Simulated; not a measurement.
# Bands by layer and vacuum level of the (100) face of hcp Re (12-atom slab), part 3 of 3

Aim: the bands that angle-resolved photoemission would see on the (100) face of hcp Re (12-atom slab), and the vacuum level. Spin–orbit coupling is left out of the bands unless a step names it.

DFT, PBEsol, plane-wave PAW, default files, scalar-relativistic.

So far, work function, upper face (eV): step 3 (relaxing the atoms) 4.80.

## (4) Layer-resolved bands, DOS and potential (continued)

Sums over each group's atoms; a table of it gives point samples, which can step over narrow peaks. Table of DOS of the group by E, zero at the Fermi level; 7 of 10 lines; values in states/eV:

```tsv
E (eV)	other layers: Re 5d	middle: Re 5d	layer 1: Re 5d	layer 2: Re 5d	layer 3: Re 5d	other layers: Re 6s	middle: Re 6s
-11.53	0	0	0	0	0	0	0
-10.93	0	0	0	0	0	0	0
-10.32	0	0	0	0	0	0	0
-9.72	1.4e-4	2.5e-5	2.7e-5	3.6e-5	3.2e-5	0.0504	0.0755
-9.12	0.00260	0.00122	4.3e-4	5.9e-4	5.4e-4	0.202	0.177
-8.53	0.00858	0.00777	0.00182	0.00194	0.00150	0.329	0.200
-7.92	0.0318	0.0318	0.00620	0.00840	0.00525	0.480	0.354
-7.33	0.0812	0.0836	0.0132	0.0148	0.0169	0.528	0.462
-6.72	0.443	0.450	0.0556	0.0705	0.103	0.814	0.727
-6.12	2.65	1.94	0.277	0.350	0.732	1.16	0.872
-5.53	3.74	2.80	0.442	0.593	1.01	0.760	0.665
-4.72	3.15	2.40	0.499	0.597	0.716	0.404	0.336
-4.12	3.91	3.93	0.481	0.738	0.980	0.311	0.220
-3.52	4.85	3.89	1.15	1.11	0.891	0.358	0.168
-2.92	3.66	3.03	0.928	0.762	0.606	0.222	0.200
-2.33	5.48	4.13	1.08	1.21	1.31	0.292	0.236
-1.73	6.54	4.50	1.51	1.35	0.965	0.402	0.296
-1.12	5.92	4.75	1.46	1.21	0.788	0.413	0.278
-0.53	4.57	4.26	1.10	0.948	0.793	0.384	0.226
0.07	4.21	2.90	1.05	0.846	0.791	0.317	0.197
0.68	2.88	1.94	0.779	0.534	0.523	0.193	0.0914
```

This run's widths, added to any smearing of the DOS itself: Gaussian 0.2 eV, Lorentzian 0.05 eV plus 0.03 an eV of depth. Intensity against binding energy, zero at the Fermi level; values in % of the maximum within 13 eV:

```tsv
binding energy (eV)	21.2 eV	150 eV	1486.7 eV	2984.3 eV	5414.7 eV
-1	0.964	0.972	0.972	0.974	0.980
0	34.6	34.8	34.6	34.6	34.7
1	92.8	92.4	93.3	93.4	93.5
2	94.7	94.0	94.9	94.8	94.7
3	71.2	70.8	71.2	71.1	71.0
4	63.0	61.9	63.8	63.9	63.9
5	57.9	59.2	59.1	59.4	60.1
6	39.7	44.4	42.5	43.6	46.0
7	5.98	10.1	7.82	8.58	10.4
8	1.47	4.10	2.60	3.07	4.24
9	0.612	2.24	1.31	1.61	2.34
10	0.334	0.572	0.442	0.487	0.596
11	0.229	0.287	0.257	0.268	0.295
```

Maxima picked by a test of local sharpness, so broad peaks and shoulders can be missing; peaks within 0.45 eV of a curve's cut are left out. Valence peaks, by row:

```tsv
photon energy (eV)	binding energy (eV)	height (% of the maximum within 13 eV)	main shell	its share (%)
21.2	5.2	63.82	Re 5d	99.72
21.2	4.2	64.65	Re 5d	99.7
21.2	3.2	82.62	Re 5d	99.66
21.2	1.35	100	Re 5d	99.58
150	5.2	65.53	Re 5d	92.97
150	4.2	63.83	Re 5d	95.78
150	3.25	82.57	Re 5d	96.77
150	1.35	100	Re 5d	96.57
150	0.9	92.51	Re 5d	96.07
1487	5.2	65.35	Re 5d	97
1487	4.2	65.72	Re 5d	98.22
1487	3.2	82.57	Re 5d	98.59
1487	1.35	100	Re 5d	98.45
1487	0.9	93.52	Re 5d	98.21
2984	5.2	65.81	Re 5d	95.82
2984	4.2	65.92	Re 5d	97.51
2984	3.2	82.52	Re 5d	98.01
2984	1.35	100	Re 5d	97.83
2984	0.9	93.69	Re 5d	97.49
5415	5.25	66.89	Re 5d	92.68
5415	4.2	66.15	Re 5d	95.8
5415	3.2	82.42	Re 5d	96.65
5415	1.35	100	Re 5d	96.35
5415	0.9	93.93	Re 5d	95.81
```

From the Fermi level. The planar mean, electrostatic potential by z:

```tsv
z (Å)	planar mean, electrostatic potential (eV)
0.0	4.78
0.5	4.78
1.0	4.78
1.5	4.78
2.0	4.78
2.5	4.78
3.0	4.78
3.5	4.78
4.0	4.77
4.5	4.73
5.0	4.59
5.5	4.10
6.0	2.26
6.5	-4.53
7.0	-15.3
7.5	-21.6
8.0	-15.2
8.5	-7.28
9.0	-10.6
9.5	-18.2
10.0	-19.2
10.5	-11.8
11.0	-6.25
11.5	-12.1
12.0	-19.0
12.5	-17.5
13.0	-10.00
13.5	-6.87
14.0	-13.7
14.5	-19.6
15.0	-15.9
15.5	-8.47
16.0	-8.08
16.5	-15.7
17.0	-20.2
17.5	-14.4
18.0	-7.38
18.5	-10.6
19.0	-19.8
19.5	-20.0
20.0	-9.99
20.5	-0.0504
21.0	3.45
21.5	4.42
22.0	4.69
22.5	4.75
23.0	4.77
23.5	4.78
24.0	4.78
24.5	4.78
25.0	4.78
25.5	4.78
26.0	4.78
26.5	4.78
```

Shapes are the site's partial DOS without matrix elements, which overweights lines from ligand s bands. Table of intensity, Re L-beta5 by emission energy less the core level's binding energy, zero at the Fermi level; read off at these points:

emission energy less the core level's binding energy (eV), intensity, Re L-beta5 (% of the unpolarised maximum) and a bar from the least value:
```
    -11.5       12.7 
    -11.0       14.4 #
    -10.5       16.4 #
    -10.0       18.8 ##
     -9.5       21.7 ###
     -9.0       25.3 ####
     -8.5       29.7 ######
     -8.0       35.1 ########
     -7.5       41.4 ##########
     -7.0       48.7 ############
     -6.5       56.7 ###############
     -6.0       64.9 ##################
     -5.5       73.0 #####################
     -5.0       80.4 #######################
     -4.5       86.9 ##########################
     -4.0       92.3 ###########################
     -3.5       96.4 #############################
     -3.0       99.1 ##############################
     -2.5      100.0 ##############################
     -2.0       98.8 ##############################
     -1.5       95.2 ############################
     -1.0       89.1 ##########################
     -0.5       80.7 #######################
      0.0       70.9 ####################
      0.5       60.8 #################
      1.0       51.3 #############
```

Window up to 0.8 eV. Shell moments, by row:

```tsv
element	shell	occupied states an atom	centre of occupied part (eV)	rms width of occupied part (eV)	centre up to the window's top (eV)	rms width up to the window's top (eV)
Re	6s	0.9057	-5.08	2.452	-4.836	2.652
Re	6p*	0.22	-2.479	1.982	-1.958	2.12
Re	5d	5.875	-2.927	1.806	-2.608	1.983
```

Shapes are the site's partial DOS without matrix elements, which overweights lines from ligand s bands. Emission peaks, by row:

```tsv
line	energy (eV)	height (%)
Re L-beta5	-2.5	100
```

The spectra weight each projected shell by its atomic cross section (Dirac–Hartree–Slater) and angular factor, for linear light with the analyser at 30° from the polarisation. Broadening, on top of any smearing of the DOS itself: a Gaussian of 0.2 eV and a Lorentzian of 0.05 eV plus 0.03 times the binding energy (full widths), Fermi edge at 300 K. Each atom is damped by exp[−depth/(λ cos θ)], θ = 0° from the normal, λ from the universal curve. Curves are cut 10 eV under the photon energy, above any shell that the free atom's threshold puts out of reach, or at the lower edge of the window: 11.2 eV at 21.2 eV, 11.6 eV at 150 eV, 11.6 eV at 1486.7 eV, 11.6 eV at 2984.3 eV and 11.6 eV at 5414.7 eV. A star in tables and legends marks shells that hold the states left over by the projection (2.1 % of the filled ones), a stand-in for orbitals that the files don't project on. Dipole terms alone, which is rough above 3 keV; no background, satellites or final-state effects.

Share of each shell in the spectrum's area (%), by photon energy:

```tsv
shell	21.2 eV	150 eV	1486.7 eV	2984.3 eV	5414.7 eV
Re 6s	0.1	6.6	2.8	3.9	6.6
Re 5d	99.6	93.2	97.0	95.8	92.9
```

Cross sections used, in Mb an electron:

```tsv
shell	21.2 eV	150 eV	1486.7 eV	2984.3 eV	5414.7 eV
Re 6s	0.043	0.0063	2.6e-4	8.2e-5	2.8e-5
Re 5d	5.4	0.014	0.0017	3.7e-4	7.6e-5
```

Regions along c: top from 17.0 to 23.6 Å, middle from 10.7 to 16.0 Å.

States with weight above 0.08 nearest the zero at Y of the zone, within the window kept, -8.0 to 1.1 eV (levels that the program groups as degenerate share a row):

```tsv
E (eV)	weight, total	weight, top	weight, middle
-1.72	2.00	0.40	0.82
-1.60	2.00	0.41	0.88
-1.34	2.00	0.83	0.18
-1.28	2.00	0.56	0.54
-0.68	2.00	0.67	0.47
-0.53	2.00	0.53	0.83
0.09	2.00	0.41	0.72
0.20	2.00	0.51	0.81
0.32	2.00	0.19	1.21
0.48	2.00	0.93	0.10
```

States with weight above 0.08 nearest the zero at S of the zone, within the window kept, -8.0 to 1.1 eV (levels that the program groups as degenerate share a row):

```tsv
E (eV)	weight, total	weight, top	weight, middle
-2.02	2.00	0.42	0.92
-1.60	2.00	0.48	0.79
-1.02	2.00	0.52	0.54
-0.85	2.00	0.45	0.93
-0.31	2.00	0.67	0.41
0.04	2.00	0.44	0.91
0.12	2.00	0.48	0.67
0.14	2.00	0.39	1.02
0.61	2.00	0.43	0.94
0.94	2.00	0.58	0.57
```

The largest force component on a free atom is 0.025 eV/Å, so the atoms are at rest for these settings too. At the Fermi level the DOS is 11.29 states/eV a cell, and on the broadened curves Re 5d holds 87 % of the total there.

## (5) What came out

```
work function                                                                 : 4.78 eV
Re 5d centre of the filled part above −10 eV, from the plotted curve, middle  : -2.95 eV
Re 5d centre of the filled part above −10 eV, from the plotted curve, layer 1 : -2.54 eV
Re 5d centre of the filled part above −10 eV, from the plotted curve, layer 3 : -3.29 eV
```

In words: The Fermi level of the (100) face of hcp Re (12-atom slab) lies 4.78 eV below the vacuum. Only the strongest levels a point were stored, too few to count surface states. At 21.2 eV the valence spectrum has its highest listed peaks within 10.8 eV at 1.4 eV (Re 5d), 3.2 eV (Re 5d), 4.2 eV (Re 5d) and 5.2 eV (Re 5d). At 1486.7 eV the valence spectrum has its highest listed peaks within 11.2 eV at 0.9 eV (Re 5d), 1.4 eV (Re 5d), 3.2 eV (Re 5d), 4.2 eV (Re 5d) and 5.2 eV (Re 5d). The shell named is the one with most of the intensity, cross sections included, not always the one with most states there. Spin–orbit coupling is left out, which matters for the heavy atoms here. The slab's own atoms span 12.4 Å, so bulk bands appear as a few quantum-well levels, and states of the two faces can mix.

Run times and hardware (PBEsol, Re, cutoff 420 eV), all on 4 threads of Intel Xeon at 2.50GHz (Skylake/Cascade Lake), shared host:

| run | atoms | k-mesh | wall time |
| --- | --- | --- | --- |
| SCF | 2 | 12×12×6 | 1.7 s |
| relaxation of atoms | 12 | 12×8×1 | 2.1 min |
| SCF, states at listed k-points, fields at the nuclei and DOS | 12 | 14×8×1 | 80 s |

[Logs are printed without paths, hosts, clocks, repeated set-up lines and the standing remarks that a program may print on its own settings, such as how far it seeks lower states.]

[Hosts, paths, dates, database ids (printed as entryN), source tags and the programs' standing remarks are cut or masked in the printed files.]

[Maps of the electrostatic potential energy from the program leave out the sawtooth potential of an applied field or a dipole correction, so their vacuum need not be flat; work functions include it.]
